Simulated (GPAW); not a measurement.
# Optical response of a layer of MgHClO (model structure)

A sheet has no bulk dielectric constant, so the results for MgHClO (model structure) are given per area. The structure is a model built here, which may or may not match a known phase. The cell given below was relaxed beforehand with the unnamed code.

Method: DFT, LDA, plane-wave PAW (GPAW data sets), scalar-relativistic, RPA, optical limit, in GPAW 26.7.0.

### Step 1. The structure

The cell holds 4 atoms: 1 Cl, 1 Mg, 1 O and 1 H. Its edges and angles: a = 3.316 Å, b = 3.316 Å, c = 19.445 Å, α = 90.0°, β = 90.0°, γ = 60.0°. All Cd replaced by Mg in a single layer of CdHClO. Vacuum lies along c.

Structure file:

```xyz
4
Lattice="3.3155 0.0000 0.0000 1.6578 2.8713 0.0000 0.0000 0.0000 19.4446" Properties=species:S:1:pos:R:3
Cl    1.6578    0.9571    8.0275
Mg    0.0000    0.0000    9.4883
O     3.3155    1.9142   10.4474
H     3.3155    1.9142   11.4171
```

### Step 2. Bands for the response

At the fixed density, many empty bands are solved on the mesh of the response, since the spectrum sums over them.

This step: DFT, LDA, plane-wave PAW (GPAW data sets), scalar-relativistic, bands at fixed density (GPAW 26.7.0).

Contents of nscf.py:

```python
from ase.dft.bandgap import bandgap
from gpaw import GPAW, FermiDirac

calc = GPAW('gs.gpw').fixed_density(kpts={'size': (24, 24, 1), 'gamma': True}, nbands=38, convergence={'bands': 32},
                                    occupations=FermiDirac(0.001), txt='nscf.txt')
print('gap (eV)', bandgap(calc, output=None)[0])
print('direct gap (eV)', bandgap(calc, direct=True, output=None)[0])
calc.write('full.gpw', mode='all')
```

On the command line:

```
> OMP_NUM_THREADS=1 python nscf.py
```

Numbers of over 12 decimals in the logs are rounded to 6 here.

Output:

```text
Diagonalizing LCAO Hamiltonian
Converting LCAO to pw mode
convergence criteria:
- Maximum integral of absolute [eigenst]ate change: 4e-08 eV^2 / valence electron
maximum number of iterations: 150

SCF iterations
|iter     |      energy | eigst |  dens |
|iter:   1||             | +2.96 |       |
|iter:   2||             | +1.66 |       |
|iter:   3||             | +0.42 |       |
|iter:   4||             | -0.55 |       |
|iter:   5||             | -1.32 |       |
|iter:   6||             | -2.10 |       |
|iter:   7||             | -2.85 |       |
|iter:   8||             | -3.69 |       |
|iter:   9||             | -4.50 |       |
|iter:  10||             | -5.34 |       |
|iter:  11||             | -6.14 |       |
|iter:  12||             | -6.90 |       |
|iter:  13||             | -7.35 |       |
|iter:  14||             | -7.67c|       |
SCF steps: 14
  __  _  _
 | _ |_)|_||  |
 |__||  | ||/\| - 26.7.0

Versions:
  Python: 3.12.14
  ASE:    3.29.0
  Numpy:  2.5.5
  Scipy:  1.18.1
  Libxc:  7.0.0

Input parameters:
  mode=PW(ecut=450.000000),
  convergence={'bands': 32},
  gpts=array([18, 18, 96]),
  kpts=MonkhorstPack(size=(24, 24, 1), gamma=True),
  maxiter=150,
  nbands=38,
  occupations=Occupations(name='fermi-dirac', width=0.001, fixmagmom=False),
  parallel={},
  xc=XC(name='LDA')

--- standard output ---
gap (eV) 2.401177
direct gap (eV) 2.401177
```

The job ended after 15 min (1 thread of Arm Neoverse V2, shared host; peak memory 1.2 GiB).

This step gave:

- gap on the k-mesh: 2.401 eV
- direct gap on the mesh: 2.401 eV

### Step 3. Dielectric function, RPA

Transitions between filled and empty bands, summed over the zone, give the optical response, so mesh, band count and broadening shape it.

The induced potential is part of this response.

This step: DFT, LDA, plane-wave PAW (GPAW data sets), scalar-relativistic, RPA, optical limit (GPAW 26.7.0).

Contents of df.py:

```python
from gpaw.response.df import DielectricFunction

df = DielectricFunction('full.gpw', frequencies={'type': 'nonlinear', 'domega0': 0.03, 'omega2': 8},
                        ecut=50,
                        eta=0.15,
                        nbands=32,
                        truncation='2D',
                        txt='df.txt')
for direction in ['x', 'z']:
    df.get_polarizability(xc='RPA', direction=direction, filename=f'df_{direction}.csv')
```

On the command line:

```
> OMP_NUM_THREADS=1 python df.py
```

Output:

```text
Using integrator: PointIntegrator
NonLinearFrequencyDescriptor(from 0.000 to 90.926 eV, 532 points)
Nonperiodic BCs:  [False False  True]
Using integrator: PointIntegrator
NonLinearFrequencyDescriptor(from 0.000 to 90.926 eV, 532 points)
Nonperiodic BCs:  [False False  True]

Calculating chi0 body with:
    Ground state adapter containing:
    Number of spins: 1
    Number of kpoints: 576
    Number of irreducible kpoints: 290
    Number of completely occupied states: 12
    Number of partially occupied states: 12

    Linear response parametrization:
    q_c: [0.0, 0.0, 0.0]
    Number of frequency points: 532
    Planewave cutoff: 50.0
    Number of bands: 32
    Number of planewaves: 125
    Broadening (eta): 0.15

Integrating chi0 body.

Symmetries of q_c:
    Direct symmetries (Uq -> q): 1
    Indirect symmetries (TUq -> q): 1
In total 2 allowed symmetries.

290 groups of equivalent kpoints. 49.652778% reduction.

Integral kind: spectral function

Calculating chi0 optical extensions with:
    Ground state adapter containing:
    Number of spins: 1
    Number of kpoints: 576
    Number of irreducible kpoints: 290
    Number of completely occupied states: 12
    Number of partially occupied states: 12

    Linear response parametrization:
    Number of frequency points: 532
    Planewave cutoff: 50.0
    Number of bands: 32
    Number of planewaves: 125
    Broadening (eta): 0.15
Integrating chi0 head and wings.

Symmetries of q_c:
    Direct symmetries (Uq -> q): 1
    Indirect symmetries (TUq -> q): 1
In total 2 allowed symmetries.

290 groups of equivalent kpoints. 49.652778% reduction.

Integral kind: spectral function wings
```

Elapsed: 1.9 min, on 1 thread; peak memory 0.76 GiB.

This step gave:

```
static polarisability along x : 0.7642 Å
```

Values under the direct gap are tails of Lorentzian lines. Absorbance of the free sheet, E ∥ x against photon energy; read off at these points:

photon energy (eV), absorbance of the free sheet, E ∥ x (%) and a bar:
```
      0.5       0.00 
      1.0       0.00 
      1.5       0.01 
      2.0       0.02 
      2.5       0.13 #
      3.0       0.13 #
      3.5       0.13 #
      4.0       0.17 #
      4.5       0.71 ######
      5.0       0.92 #######
      5.5       0.84 #######
      6.0       0.92 #######
      6.5       1.04 ########
      7.0       1.82 ###############
      7.5       2.11 #################
      8.0       3.76 ##############################
```

Values under the direct gap are tails of Lorentzian lines. The Im polarisability per area by photon energy; read off at these points:

```
photon energy (eV)  E ∥ x (Å)  E ∥ z (Å)
              0.00          0          0
              0.25     8.7e-4     9.5e-5
              0.50    0.00176     1.9e-4
              0.75    0.00273     2.9e-4
              1.00    0.00383     4.0e-4
              1.25    0.00515     5.1e-4
              1.50    0.00689     6.3e-4
              1.75    0.00955     7.7e-4
              2.00     0.0148     9.5e-4
              2.25     0.0318    0.00122
              2.50     0.0821    0.00183
              2.75     0.0842    0.00284
              3.00     0.0707    0.00340
              3.25     0.0624    0.00478
              3.50     0.0591    0.00490
              3.75     0.0652    0.00698
              4.00     0.0680    0.00713
              4.25      0.114     0.0115
              4.50      0.251     0.0246
              4.75      0.305     0.0381
              5.00      0.292     0.0409
              5.25      0.276     0.0390
              5.50      0.241     0.0333
              5.75      0.253     0.0316
              6.00      0.242     0.0289
              6.25      0.248     0.0271
              6.50      0.255     0.0280
              6.75      0.309     0.0269
              7.00      0.417     0.0300
              7.25      0.453     0.0316
              7.50      0.452     0.0300
              7.75      0.635     0.0307
              8.00      0.769     0.0331
              8.25       1.06     0.0361
```

Table of Re polarisability per area by photon energy:

```
photon energy (eV)  E ∥ x (Å)  E ∥ z (Å)
               0.0      0.764      0.271
               0.2      0.765      0.271
               0.4      0.766      0.271
               0.6      0.768      0.272
               0.8      0.772      0.272
               1.0      0.776      0.272
               1.2      0.782      0.273
               1.4      0.789      0.274
               1.6      0.798      0.274
               1.8      0.810      0.275
               2.0      0.825      0.277
               2.2      0.847      0.278
               2.4      0.864      0.280
               2.6      0.838      0.281
               2.8      0.827      0.283
               3.0      0.830      0.285
               3.2      0.840      0.287
               3.4      0.858      0.288
               3.6      0.882      0.292
               3.8      0.910      0.294
               4.0      0.949      0.298
               4.2       1.01      0.305
               4.4       1.06      0.312
               4.6       1.01      0.311
               4.8      0.944      0.304
               5.0      0.914      0.296
               5.2      0.906      0.292
               5.4      0.896      0.288
               5.6      0.934      0.289
               5.8      0.940      0.289
               6.0      0.978      0.292
               6.2       1.00      0.293
               6.4       1.05      0.298
               6.6       1.12      0.300
               6.8       1.19      0.303
               7.0       1.20      0.310
               7.2       1.20      0.308
               7.4       1.24      0.311
               7.6       1.38      0.316
               7.8       1.44      0.322
               8.0       1.46      0.327
               8.2       1.55      0.333
               8.4       1.47      0.339
```

### Step 4. Results

* static polarisability along x: 0.764 Å

**Reading.** At this level (LDA, RPA) the MgHClO sheet has a static in-plane polarisability of 0.76 Å and absorbs 0.0 % of green light at normal incidence. On the mesh the gap is 2.40 eV and the least direct gap 2.40 eV. Excitons and phonon-assisted transitions are missing; LDA gaps are as a rule too small, which pulls the onset down and the polarisability up. The sum runs over mesh points, so small or evenly spaced maxima can still be ripples of the mesh. The curves end at 8 eV, about where the summed bands run out. GPAW gives the polarisability directly, with the Coulomb interaction cut off across the sheet. In this version of GPAW the matrix elements of the optical limit are incomplete, which can lower ε − 1 by up to a tenth where first-row anions or d states rule, and shift it by more in d metals. Besides steps told in other documents, this task had 1 step that the program refused or didn't finish and 1 run with a known fault of program or setting; those not told in a step above aren't shown.

[Machine, clock and banner lines and Python warnings are left out of the logs.]

[Logs are printed without paths, hosts, clocks, repeated set-up lines and the standing remarks that a program may print on its own settings, such as how far it seeks lower states.]

[Hosts, paths, dates, database ids (printed as entryN), source tags and the programs' standing remarks are cut or masked in the printed files.]
